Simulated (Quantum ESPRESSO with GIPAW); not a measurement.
# 25Mg shielding of MgO under strain

GIPAW runs (PBEsol, plane-wave PAW from pslibrary 1.0.0 recipes, cutoffs 65 and 390 Ry, one 8×8×5 mesh for all shielding runs; Quantum ESPRESSO with GIPAW, a patched development version; no spin-orbit coupling, no macroscopic shape term) on MgO, space group P6_3mc before straining. The cell below is strained equally along all axes, and the atoms are relaxed in pw.x at each strain, zero included.

```
CELL_PARAMETERS angstrom
3.30779 0.00000 0.00000
-1.65389 2.86463 0.00000
0.00000 0.00000 4.98288
ATOMIC_POSITIONS crystal
Mg 0.66667 0.33333 0.50216
Mg 0.33333 0.66667 0.00216
O 0.66667 0.33333 0.90244
O 0.33333 0.66667 0.40244
```

The cell is a computed entry of the Materials Project; it need not be the form that is stable at ambient conditions.

The bonds are those of Mg (atom 1; MgO4). One row is withheld.

```
strain (%)  mean bond (Å)  σ_iso Mg (ppm)  σ_iso O (ppm)  span Mg (ppm)
        -2         1.9395          490.18         191.93           25.5
      -1.5         1.9492          492.41         192.59           23.9
        -1         1.9590          494.66         193.22           23.1
         0         1.9786          499.04         194.35           21.7
      +0.5         1.9884          501.15         194.84           20.9
        +1         1.9981               ?              ?              ?
        +2         2.0176          507.16         196.07           17.4
```

**Task.** Fit σ_iso of Mg against strain, judge whether a straight line is enough, and predict the withheld row at +1 %.

1. With n = 6: Σx = -2.000, Σy = 2984.60, Σx² = 11.5000, Σxy = -948.740.

2. Slope b = (nΣxy − ΣxΣy)/(nΣx² − (Σx)²) = 4.26 ppm per %, intercept a = (Σy − bΣx)/n = 498.85 ppm.

3. Residuals (run less line), in the order of the table: -0.16, -0.06, +0.07, +0.19, +0.17, -0.21 ppm. They bend in one sense; the largest is 1.2 % of the range of σ, so a line serves for most purposes and a parabola takes up the rest: σ = 499.03 + 4.254 x − 0.092 x², with residuals of 0.03 ppm or less.

4. At +1 % (inside the fitted range) the line gives 503.11 ppm and the parabola 503.19 ppm.

5. The run gives:

```
strain (%)  mean bond (Å)  σ_iso Mg (ppm)  σ_iso O (ppm)  span Mg (ppm)
        +1         1.9981          503.19         195.29           19.6
```

Prediction less run: the line misses by -0.08 ppm, the parabola hits it to the digits shown. By the parabola, a strain of +1 % changes σ of Mg by +4.16 ppm and one of −1 % by -4.35 ppm; the mean slope is +4.26 ppm per %, or 2.2 ppm for 0.01 Å of mean bond length. The shift moves the opposite way, scaled by the slope of a reference line. Over the table σ of O goes from 191.93 to 196.07 ppm. Zero strain is the database's lattice with relaxed atoms, not this functional's rest cell, and neither cutoff nor mesh was tested for the slopes. The omitted shape term, common to all sites, changes with strain too. This build of gipaw.x prints that it is not audited and that its numbers are no references by themselves. The relaxations ran on cheaper settings and stop at small residual forces, which adds noise that small residuals can't be told from. 25Mg is quadrupolar, so a real line also moves with the field gradient, which is not computed here.

Measured cost of this study's runs, whether or not they are used above (PBEsol, MgO, 4 atoms), all on 4 MPI ranks of Arm Neoverse V1, shared host:

| program | run | k-mesh | cutoff | runs | wall time |
| --- | --- | --- | --- | --- | --- |
| Quantum ESPRESSO's pw.x | SCF | 7×7×4 | 65 Ry | 1 | 17 s |
| Quantum ESPRESSO's pw.x | relaxation of atoms | 7×7×4 | 55 Ry | 1 | 13 s |
| Quantum ESPRESSO's pw.x | SCF | 8×8×5 | 65 Ry | 7 | 21 to 30 s each |
| Quantum ESPRESSO's gipaw.x | NMR shieldings | 8×8×5 | 65 Ry | 7 | 2.3 to 4.4 min each |
| Quantum ESPRESSO's pw.x | relaxation of atoms | 8×8×5 | 55 Ry | 6 | 25 to 37 s each |

Each time is that of one step. Some steps read the files of earlier runs, which need not all be listed here.

[Banner, clock, file and message-heading lines were taken out of the pw.x and gipaw.x logs.]

[Logs are printed without paths, hosts, clocks, repeated set-up lines and the standing remarks that a program may print on its own settings, such as how far it seeks lower states.]

[Hosts, paths, dates, database ids (printed as entryN), source tags and the programs' standing remarks are cut or masked in the printed files.]

[This study's Quantum ESPRESSO runs used a patched development version (8.0dev).]
